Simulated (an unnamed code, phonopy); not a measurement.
# NbC (Niobocarbide, Fm-3m): a volume series of phonon spectra, part 4 of 4

Which modes of NbC (Niobocarbide) drive its thermal expansion?

unnamed code; DFT LDA, scalar-relativistic, plane waves, PAW; PAW set soft_1.

So far. Step 14 (Lattice dynamics at this volume, V/V0 0.97): No mode is imaginary beyond numerical noise at the solved wavevectors. The highest zone-centre mode (no LO–TO term) moved by +5.9 % for a volume change of -3.0 %. Step 15 (A cell at another volume, V/V0 1.05): The run ends at a pressure of -14.67 GPa.

### 16. Phonons, V/V0 1.05

Phonons at this volume give one point of F(V, T); meshes stay fixed along the series.

input.yaml

```yaml
crystal:
  lattice:
    - [0.0, 2.2497375816, 2.2497375816]
    - [2.2497375816, 0.0, 2.2497375816]
    - [2.2497375816, 2.2497375816, 0.0]
  atoms:
    - { symbol: Nb, position: [0.0, 0.0, 0.0] }
    - { symbol: C, position: [0.5, 0.5, 0.5] }
kpoints:
  mp_grid: { grid: [16, 16, 16] }
hamiltonian:
  xc: lda
  pseudopotentials: { kind: paw, paw: { folder: soft_1 }, xc_functional: pbe }
scf:
  occupations: { method: methfessel_paxton, width: 0.2 }
  lower_state_search: "off"
output:
  eigenvalues: true
phonons:
  method: dfpt
  qmesh: [4, 4, 4]
  temperatures: { t_max: 1000, t_step: 50 }
  qpath:
    path:
      - [[0.0, 0.0, 0.0], [0.5, 0.0, 0.5], [0.625, 0.25, 0.625]]
      - [[0.375, 0.375, 0.75], [0.0, 0.0, 0.0], [0.5, 0.5, 0.5], [0.5, 0.25, 0.75], [0.5, 0.0, 0.5]]
    npoints: 10
```

Command:

```
$ dft run input.yaml --threads 8 --pin off --max-ram 16384MiB --backend cpu --events-out ev --progress --plain --runs-dir out
```

Numbers of over 12 decimals in the logs are rounded to 6 here.

The log of the run:

```text
[...]
Crystal: 2 atoms, lattice volume = 22.773 Å³
Basis set: ecut = 420 eV, 459 PW (Γ), exchange–correlation on 48×48×48 points (8 copies of the dense FFT grid, shifted against one another)
Bands: 13, of which v1, the nominal top of the filled ones, is band 9 counted from 1 (8 counted from 0)
Symmetry: 48 space group operations
k-points: 145 of 4096
[...]
k-point 144: bands = [... 5 lower, 13.5616, 13.7993, 13.7993, 19.6011, 19.6011, 21.2403, 23.1453, 23.3790, ... 4 higher]
[...]
ASR residual: 6.609e-5 → 0.000e0 eV/Å²; symmetrization residual: 1.232e-6 eV/Å²
  ASR residual per site (eV/Å²): 6.61e-5 1.20e-6
  Γ frequencies (cm⁻¹): 0.00 0.00 0.00 502.15 502.15 502.15
--- Phonons (arbitrary-q DFPT): 8 irreducible q on the 4×4×4 mesh ---
[...]
interpolated dispersion: 62 rows × 6 modes
[...]
[key lines of the parts left out:]
SCF converged after 9 iterations
Free energy (F): -4686.815032 eV
Fermi energy:    18.093190 eV
```

Wall time 2.3 min (8 threads of Arm Neoverse V1, shared host); peak memory 3.3 GiB.

No mode is imaginary beyond numerical noise at the solved wavevectors. The highest zone-centre mode (no LO–TO term) moved by -9.5 % for a volume change of +5.0 %.

### 17. How the modes move with volume

This step: DFT LDA, scalar-relativistic, plane waves, PAW; PAW set soft_1 (phonopy 4.10.0).

This step gave:

```
share of modes with a negative Grüneisen parameter : 0
```

Mean Grüneisen, by row:

| T (K) | heat-capacity-weighted mean | root mean square |
| --- | --- | --- |
| 50 | 2.243 | 2.415 |
| 100 | 2.139 | 2.273 |
| 200 | 1.99 | 2.104 |
| 300 | 1.916 | 2.019 |
| 500 | 1.868 | 1.962 |
| 800 | 1.849 | 1.941 |

Table of mean mode Grueneisen parameter by wavenumber:

| wavenumber (cm⁻¹) | mean mode Grueneisen parameter |
| --- | --- |
| 11 | - |
| 33 | 1.14 |
| 56 | 0.521 |
| 78 | 1.27 |
| 100 | 1.22 |
| 122 | 2.39 |
| 144 | 2.84 |
| 166 | 2.45 |
| 189 | 2.14 |
| 211 | 1.82 |
| 233 | 1.68 |
| 255 | 1.87 |
| 277 | - |
| 300 | - |
| 322 | - |
| 344 | - |
| 366 | - |
| 388 | - |
| 410 | - |
| 433 | - |
| 455 | - |
| 477 | - |
| 499 | - |
| 521 | - |
| 544 | 1.81 |
| 566 | 1.75 |
| 588 | 1.6 |
| 610 | 1.5 |
| 632 | 1.4 |
| 654 | 1.36 |

Volume series, by row:

| V/V0 | V (Å³/atom) | pressure (GPa) | E - E0 (meV/atom) | gap (eV) | zero-point energy (meV/atom) | lowest on the path (cm⁻¹) | highest at Gamma without the LO-TO term (cm⁻¹) |
| --- | --- | --- | --- | --- | --- | --- | --- |
| 0.97 | 10.52 | 10.83 | 10.72 | 0 | 76.87 | 0 | 587.2 |
| 0.985 | 10.68 | 5.209 | 2.607 | 0 | 74.98 | 0 | 570.8 |
| 1 | 10.84 | 0.007 | 0 | 0 | 73.12 | 0 | 554.6 |
| 1.015 | 11.01 | -4.804 | 2.461 | 0 | 71.28 | 0 | 538.6 |
| 1.03 | 11.17 | -9.255 | 9.63 | 0 | 69.47 | 0 | 522.9 |
| 1.05 | 11.39 | -14.68 | 25.89 | 0 | 67.08 | 0 | 502.1 |

Optical frequency at Gamma without the LO-TO term, mode 4 against V/V0:

| V/V0 | optical frequency at Gamma without the LO-TO term, mode 4 (cm⁻¹) |
| --- | --- |
| 0.9700 | 587 |
| 0.9850 | 571 |
| 1.0000 | 555 |
| 1.0150 | 539 |
| 1.0300 | 523 |
| 1.0500 | 502 |

Grüneisen at points, by row:

| point | branch | frequency (cm⁻¹) | mode Grüneisen parameter |
| --- | --- | --- | --- |
| Γ | 4 | 554.6 | 1.93 |
| X | 1 | 211.1 | 1.22 |
| X | 3 | 246.9 | 1.91 |
| X | 4 | 570 | 1.74 |
| X | 6 | 605.2 | 1.51 |
| U | 1 | 193.1 | 2.14 |
| U | 2 | 231.9 | 1.73 |
| U | 3 | 237.7 | 1.61 |
| U | 4 | 573.2 | 1.63 |
| U | 5 | 585.8 | 1.57 |
| U | 6 | 605.2 | 1.5 |
| K | 1 | 193.1 | 2.14 |
| K | 2 | 231.9 | 1.73 |
| K | 3 | 237.7 | 1.61 |
| K | 4 | 573.2 | 1.63 |
| K | 5 | 585.8 | 1.57 |
| K | 6 | 605.2 | 1.5 |
| L | 1 | 116 | 5.04 |
| L | 3 | 157.1 | 3.96 |
| L | 4 | 605.7 | 1.53 |
| L | 6 | 665 | 1.31 |
| W | 1 | 193 | 2.57 |
| W | 2 | 231 | 1.48 |
| W | 4 | 563.8 | 1.68 |
| W | 6 | 613.4 | 1.41 |

### 18. Free-energy fit

This step gave:

```yaml
volume_expansion_coefficient_at_300_k: 17.04 1e-6/K
isothermal_bulk_modulus_at_300_k: 319.9 GPa
c_p_at_300_k: 18.52 J/mol-atom/K
grueneisen_parameter_at_300_k: 1.958
```

Table of energy (each curve on its own zero) by volume; values in meV/atom:

| volume (Å³/atom) | static | F at 0 K | F at 300 K | F at 1300 K |
| --- | --- | --- | --- | --- |
| 10.519 | 10.7 | 15.5 | 17.8 | 34.8 |
| 10.682 | 2.61 | 5.46 | 6.96 | 17.6 |
| 10.844 | 0 | 0.99 | 1.59 | 5.62 |
| 11.007 | 2.46 | 1.61 | 1.27 | -1.44 |
| 11.170 | 9.63 | 6.96 | 5.62 | -4.03 |
| 11.387 | 25.9 | 20.8 | 18.1 | -1.2 |

Phonopy-qha, vinet fit of F(V) at each temperature; no electronic free energy. Qha vinet, by row:

| T (K) | fitted volume (Å³/atom) | alpha_V (1e-6/K) | B_T (GPa) | C_P (J/mol-atom/K) | Grueneisen |
| --- | --- | --- | --- | --- | --- |
| 100 | 10.91 | 7.25 | 326.5 | 7.172 | 2.156 |
| 150 | 10.91 | 10.72 | 325.2 | 10.99 | 2.091 |
| 200 | 10.92 | 13.37 | 323.6 | 14.11 | 2.026 |
| 250 | 10.93 | 15.44 | 321.8 | 16.61 | 1.983 |
| 300 | 10.94 | 17.04 | 319.9 | 18.52 | 1.958 |
| 350 | 10.95 | 18.26 | 317.9 | 19.95 | 1.943 |
| 400 | 10.96 | 19.23 | 315.9 | 21.03 | 1.934 |
| 450 | 10.97 | 20.01 | 313.8 | 21.86 | 1.93 |
| 500 | 10.98 | 20.66 | 311.7 | 22.52 | 1.928 |
| 550 | 10.99 | 21.21 | 309.5 | 23.04 | 1.928 |
| 600 | 11 | 21.7 | 307.3 | 23.47 | 1.93 |
| 650 | 11.01 | 22.14 | 305 | 23.82 | 1.932 |
| 700 | 11.03 | 22.54 | 302.8 | 24.13 | 1.936 |
| 750 | 11.04 | 22.92 | 300.5 | 24.39 | 1.94 |
| 800 | 11.05 | 23.28 | 298.1 | 24.62 | 1.944 |
| 850 | 11.06 | 23.63 | 295.8 | 24.83 | 1.949 |
| 900 | 11.08 | 23.97 | 293.4 | 25.02 | 1.954 |
| 950 | 11.09 | 24.31 | 291 | 25.19 | 1.96 |
| 1000 | 11.1 | 24.64 | 288.6 | 25.36 | 1.966 |
| 1050 | 11.12 | 24.97 | 286.1 | 25.51 | 1.972 |
| 1100 | 11.13 | 25.3 | 283.6 | 25.66 | 1.979 |
| 1150 | 11.15 | 25.64 | 281.1 | 25.8 | 1.985 |
| 1200 | 11.16 | 25.98 | 278.6 | 25.94 | 1.992 |
| 1250 | 11.17 | 26.33 | 276 | 26.07 | 1.999 |

Volume expansion coefficient, phonopy-qha, Vinet against temperature:

| temperature (K) | volume expansion coefficient, phonopy-qha, Vinet (1e-6/K) |
| --- | --- |
| 75 | 4.87 |
| 125 | 9.14 |
| 200 | 13.4 |
| 250 | 15.4 |
| 300 | 17.0 |
| 350 | 18.3 |
| 425 | 19.6 |
| 475 | 20.4 |
| 525 | 20.9 |
| 600 | 21.7 |
| 650 | 22.1 |
| 700 | 22.5 |
| 750 | 22.9 |
| 825 | 23.5 |
| 875 | 23.8 |
| 925 | 24.1 |
| 1000 | 24.6 |
| 1050 | 25.0 |
| 1100 | 25.3 |
| 1150 | 25.6 |
| 1225 | 26.1 |
| 1275 | 26.5 |

The fit gives a volume expansion of 17.0 × 10⁻⁶/K at 300 K.

### 19. Summary of results

- volume expansion coefficient at 300 K: 17.04 1e-6/K
- isothermal bulk modulus at 300 K: 319.9 GPa
- C_P at 300 K: 18.52 J/mol-atom/K
- Grüneisen parameter at 300 K: 1.958
- mean mode Grüneisen parameter at 300 K: 1.92

What this shows: Near room temperature NbC (Niobocarbide) expands by 17.0 × 10⁻⁶/K in volume by LDA, with C_P = 18.5 J/(mol K) per mole of atoms and B_T = 320 GPa. C_P at room temperature is 74 % of the classical 3R an atom, so the stiffest modes are still partly frozen out. The fit leaves out the electrons' free energy, which adds to C_P and to the expansion of a metal at high temperature. The heat-capacity-weighted Grüneisen parameter goes from 2.24 at 50 K to 1.85 at 800 K. Weighting γ by the density of states and each mode's heat capacity at 300 K, modes below 220 cm⁻¹ give about 57 % of the sum of γC that drives the expansion, those up to 440 cm⁻¹ 13 % and the rest 30 %. Among the labelled points γ is largest for branch 1 at L (116 cm⁻¹, 5.0) and smallest for branch 1 at X (211 cm⁻¹, 1.2). The PAW files were made for PBE and are used here under another functional, for which the program regenerates the frozen cores.

[Logs are printed without paths, hosts, clocks, repeated set-up lines and the standing remarks that a program may print on its own settings, such as how far it seeks lower states.]

[Hosts, paths, dates, database ids (printed as entryN), source tags and the programs' standing remarks are cut or masked in the printed files.]

[A step with changed settings may run another functional than the one named; its input shows which.]

[Of the runs on displaced cells, only some may be shown.]
